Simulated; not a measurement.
# Collinear magnetic orders of DySi2Ir2, part 3 of 3

A self-consistent run ends on one state, which hangs on the start. Several orders of DySi2Ir2 are therefore started and their energies compared.

Plane-wave spin-polarised DFT; first run at PBE with U = 6 eV on Dy f; each input names its own settings.

So far, largest site moment (μB): step 2 (run 1 (ferro +)) 5.04; step 4 (order 3, typed as antiferro q=(0,0,1/2) +−) 5.06; step 5 (order 4, typed as antiferro q=(1/2,1/2,1/2) +−) 5.06.

The database entry behind the starting cell has ideal inner coordinates that were not refined, so it need not match the best structure at ambient conditions.

In doubt: a part-filled 4f shell, where there is one, can sit in one of many states (steps 6, 7), so energies may not be the lowest and differences between runs may mislead; couplings from runs with rigid moments are approximate, which bears on exchange couplings and what follows from them; derivatives with an open 4f shell can jump between states (in some of the runs), which bears on exchange couplings and what follows from them.

**6. Start 5: antiferro q=(0,0,1/2) +−**

Level of this step: PBE with U = 6 eV on Dy f; plane-wave spin-polarised DFT, collinear, default PAW files, self-consistent single point.

An open shell under U can end in several orbital states, so this order is run again from the occupation matrices of the lowest run so far.

Input file input.yaml:

```yaml
crystal:
  lattice:
    - [-2.0225, 2.0225, 4.9535]
    - [2.0225, -2.0225, 4.9535]
    - [4.045, 4.045, -9.907]
  atoms:
    - { symbol: Dy, position: [0.0, 0.0, 0.0], spin: 5.0 }
    - { symbol: Dy, position: [0.0, 0.0, 0.5], spin: -5.0 }
    - { symbol: Si, position: [0.375, 0.375, 0.0] }
    - { symbol: Si, position: [0.375, 0.375, 0.5] }
    - { symbol: Si, position: [0.625, 0.625, 0.0] }
    - { symbol: Si, position: [0.625, 0.625, 0.5] }
    - { symbol: Ir, position: [0.75, 0.25, 0.25] }
    - { symbol: Ir, position: [0.75, 0.25, 0.75] }
    - { symbol: Ir, position: [0.25, 0.75, 0.25] }
    - { symbol: Ir, position: [0.25, 0.75, 0.75] }
magnetization:
  spin_polarized: true
kpoints:
  mp_grid: { grid: [12, 12, 6] }
hamiltonian:
  xc: pbe
  hubbard:
    occupation_matrices:
      a0_more:
        matrix:
          - [0.9969, 0.0, 0.0, 0.0, 0.0, 0.0, 0.0]
          - [0.0, 0.996, 0.0, 0.0, 0.0, 0.0001, 0.0]
          - [0.0, 0.0, 0.996, 0.0, 0.0, 0.0, -0.0001]
          - [0.0, 0.0, 0.0, 0.996, 0.0, 0.0, 0.0]
          - [0.0, 0.0, 0.0, 0.0, 0.9962, 0.0, 0.0]
          - [0.0, 0.0001, 0.0, 0.0, 0.0, 0.9967, 0.0004]
          - [0.0, 0.0, -0.0001, 0.0, 0.0, 0.0004, 0.9967]
      a0_less:
        matrix:
          - [0.9973, 0.0, 0.0, 0.0, -0.0271, 0.0, 0.0]
          - [0.0, 0.0093, -0.0008, 0.0, 0.0, 0.0212, 0.0193]
          - [0.0, -0.0008, 0.0093, 0.0, 0.0, -0.0193, -0.0212]
          - [0.0, 0.0, 0.0, 0.0187, 0.0, 0.0, 0.0]
          - [-0.0271, 0.0, 0.0, 0.0, 0.0052, 0.0, 0.0]
          - [0.0, 0.0212, -0.0193, 0.0, 0.0, 0.5001, 0.4962]
          - [0.0, 0.0193, -0.0212, 0.0, 0.0, 0.4962, 0.5001]
    sites:
      - { site: 0, l: f, u_eff: 6.0, starting_ns: [{ spin: up, occupation_matrix: a0_more }, { spin: down, occupation_matrix: a0_less }] }
      - { site: 1, l: f, u_eff: 6.0, starting_ns: [{ spin: up, occupation_matrix: a0_less }, { spin: down, occupation_matrix: a0_more }] }
scf:
  occupations: { method: fermi_dirac, width: 0.15 }
  lower_state_search: "off"
checkpoint:
  write: ground.run
  compress: false
  write_wavefunctions: false
  write_every: 100000
```

Started as:

```sh
$ dft run input.yaml --threads 4 --pin off --max-ram 8192MiB --backend cpu --events-out ev --progress --plain --runs-dir out
```

Numbers of over 12 decimals in the logs are rounded to 6 here.

The program printed:

```text
[...]
Crystal: 10 atoms, lattice volume = 162.099 Å³
Basis set: ecut = 420 eV, 3211 PW (Γ)
Bands: 81, of which v1, the nominal top of the filled ones, is band 62 counted from 1 (61 counted from 0)
Symmetry: 8 space group operations
[...]
k-points: 154 of 864
[...]
Starting moments: Σ|m| = 10 μB on 2 of 10 sites
[...]
k-point 1 ↑: bands = [... 58 lower, 16.1790, 16.2758, 16.3269, 16.4252, 17.0224, 18.4708, 18.6599, 18.8589, ... 16 higher]
  k-point 2 ↑: bands = [... 58 lower, 15.8336, 15.8368, 16.3165, 16.6420, 16.9281, 18.2803, 18.4872, 18.6865, ... 16 higher]
  k-point 153 ↓: bands = [... 58 lower, 15.6802, 17.9329, 18.0580, 18.5387, 18.6961, 18.7203, 18.9976, 19.0563, ... 16 higher]
Occupation matrices written to <dir>
[key lines of the parts left out:]
SCF converged after 15 iterations (13 of them on 81 bands)
Magnetization: 0.0000 μB (62.0000 up, 62.0000 down)
Free energy (F): -71504.356398 eV
Fermi energy:    17.763002 eV
```

It took 1.8 min on 4 threads of Arm Neoverse V1, shared host; peak memory 3 GiB.

The run ends antiferromagnetic, with moments up to 5.06 μB, 0.655 meV an atom below the first run in free energy.

It ends on the same state as the earlier run of this order.

**7. Start 6: ferro +**

An open shell under U can end in several orbital states, so this order is run again from the occupation matrices of the lowest run so far.

input.yaml: that of step 6 with these lines changed.

```diff
@@ -4,14 +4,9 @@
     - [2.0225, -2.0225, 4.9535]
-    - [4.045, 4.045, -9.907]
+    - [2.0225, 2.0225, -4.9535]
   atoms:
     - { symbol: Dy, position: [0.0, 0.0, 0.0], spin: 5.0 }
-    - { symbol: Dy, position: [0.0, 0.0, 0.5], spin: -5.0 }
     - { symbol: Si, position: [0.375, 0.375, 0.0] }
-    - { symbol: Si, position: [0.375, 0.375, 0.5] }
     - { symbol: Si, position: [0.625, 0.625, 0.0] }
-    - { symbol: Si, position: [0.625, 0.625, 0.5] }
-    - { symbol: Ir, position: [0.75, 0.25, 0.25] }
-    - { symbol: Ir, position: [0.75, 0.25, 0.75] }
-    - { symbol: Ir, position: [0.25, 0.75, 0.25] }
-    - { symbol: Ir, position: [0.25, 0.75, 0.75] }
+    - { symbol: Ir, position: [0.75, 0.25, 0.5] }
+    - { symbol: Ir, position: [0.25, 0.75, 0.5] }
 magnetization:
@@ -19,3 +14,3 @@
 kpoints:
-  mp_grid: { grid: [12, 12, 6] }
+  mp_grid: { grid: [12, 12, 12] }
 hamiltonian:
@@ -44,3 +39,2 @@
       - { site: 0, l: f, u_eff: 6.0, starting_ns: [{ spin: up, occupation_matrix: a0_more }, { spin: down, occupation_matrix: a0_less }] }
-      - { site: 1, l: f, u_eff: 6.0, starting_ns: [{ spin: up, occupation_matrix: a0_less }, { spin: down, occupation_matrix: a0_more }] }
 scf:
```

The program printed:

```text
[...]
Crystal: 5 atoms, lattice volume = 81.049 Å³
Basis set: ecut = 420 eV, 1621 PW (Γ)
Bands: 41, of which v1, the nominal top of the filled ones, is band 31 counted from 1 (30 counted from 0)
Symmetry: 8 space group operations
k-points: 280 of 1728
[...]
Starting moments: Σ|m| = 5 μB on 1 of 5 sites
[...]
k-point 1 ↑: bands = [... 27 lower, 15.1537, 15.2169, 15.6333, 16.1515, 16.2740, 16.3342, 16.9092, 18.4514, ... 7 higher]
  k-point 2 ↑: bands = [... 27 lower, 15.1306, 15.5354, 15.5467, 15.7255, 15.8400, 16.2503, 16.8262, 18.2315, ... 7 higher]
  k-point 279 ↓: bands = [... 27 lower, 17.5097, 18.3243, 18.8521, 19.0367, 19.4842, 19.5208, 19.6324, 20.0452, ... 7 higher]
Occupation matrices written to <dir>
[key lines of the parts left out:]
SCF converged after 15 iterations (13 of them on 41 bands)
Magnetization: 5.0716 μB (33.5358 up, 28.4642 down)
Free energy (F): -35752.174925 eV
Fermi energy:    17.763697 eV
```

It took 82 s on 4 threads; peak memory 1.7 GiB.

The run ends ferromagnetic, with moments up to 5.04 μB.

It ends on the same state as the earlier run of this order.

**8. The states side by side**

Lowest of the starts tried; no proof of the ground state. Ranking, by row:

| typed order | final state | order kept | energy over the lowest (meV an atom) | energy (meV a magnetic atom) | largest moment (μB) | net moment (μB a cell) | atoms |
| --- | --- | --- | --- | --- | --- | --- | --- |
| antiferro q=(1/2,1/2,1/2) +- | antiferromagnetic | yes | 0 | 0 | 5.058 | 0 | 10 |
| antiferro q=(0,0,1/2) +- | antiferromagnetic | yes | 0.236 | 1.181 | 5.056 | 0 | 10 |
| ferro + | ferromagnetic | yes | 0.891 | 4.456 | 5.042 | 5.072 | 5 |

**9. Do the couplings give these energies?**

Couplings from a run on the lowest state (rigid moments), the nearest shells, then any above a tenth of the largest J:

| pair | distance (Å) | mean J (meV) | range within the shell (meV) |
| --- | --- | --- | --- |
| Dy–Dy | 4.04 | -0.159 | 0 |
| Dy–Dy | 5.72 | -0.126 | 0.32 |
| Dy–Dy | 8.09 | 0.00412 | 0.035 |
| Dy–Dy | 9.04 | 0.00721 | 0.0057 |
| Dy–Dy | 9.91 | 0.0118 | 0.0096 |

With E = −Σ J e·e over ordered pairs, summed pair by pair out to 10.70 Å, the orders cost (meV a magnetic atom):

| typed order | self-consistent | from the couplings |
| --- | --- | --- |
| antiferro q=(1/2,1/2,1/2) +- | 0.0 | 0.0 |
| antiferro q=(0,0,1/2) +- | 1.2 | 0.8 |
| ferro + | 4.5 | 3.7 |

**10. Summary of results**

| Item | Value |
| --- | --- |
| lowest state found | antiferromagnetic (typed antiferro q=(1/2,1/2,1/2) +−) |
| largest site moment in that state | 5.06 μB |
| net moment a cell in that state | 0 μB |
| next state | antiferromagnetic, 1.18 meV a magnetic atom higher |

**Reading.** Of the runs that finished, the antiferromagnetic state from the start «antiferro q=(1/2,1/2,1/2) +−» lies lowest, with moments up to 5.06 μB, 1.2 meV a magnetic atom below the next, another antiferromagnetic state. The two lowest states lie so close that the mesh, the functional or spin–orbit coupling could swap them. The moments on Dy change by no more than 1 % between the orders, so they keep their size. The couplings rank the orders as the self-consistent runs do; the largest miss is 0.800 meV, on an order at 4.46 meV. Not in the ranking, since the run did not finish: «antiferro q=(0,1/2,0) +−». These are free energies at a smearing of 0.15 eV; extrapolated to zero width the step to the next state is 1.53 meV a magnetic atom.

Caveats: Only free energies at a smearing of 0.15 eV are compared; with states at the Fermi level the differences shift at zero width. Only 3 distinct end states were reached, which is no proof of the ground state: further patterns and wavevectors are not in the ranking. The cell is a database entry; whether it is the phase that this substance takes at low temperature was not checked, so the results belong to this structure alone. The program's own search for lower states was off in the run that this rests on. Open f shells have many stationary orbital fillings and no spin–orbit coupling acts here, so the state need not be the lowest and spin-only moments miss the orbital part.

[Logs and program files are shortened in this print: banners, set-up blocks, solver, clock and traceback lines can be left out without a mark of their own.]

[Logs are printed without paths, hosts, clocks, repeated set-up lines and the standing remarks that a program may print on its own settings, such as how far it seeks lower states.]

[Hosts, paths, dates, database ids (printed as entryN), source tags and the programs' standing remarks are cut or masked in the printed files.]

[Where a cell is said to come from a database of computed structures, the database is the Materials Project.]
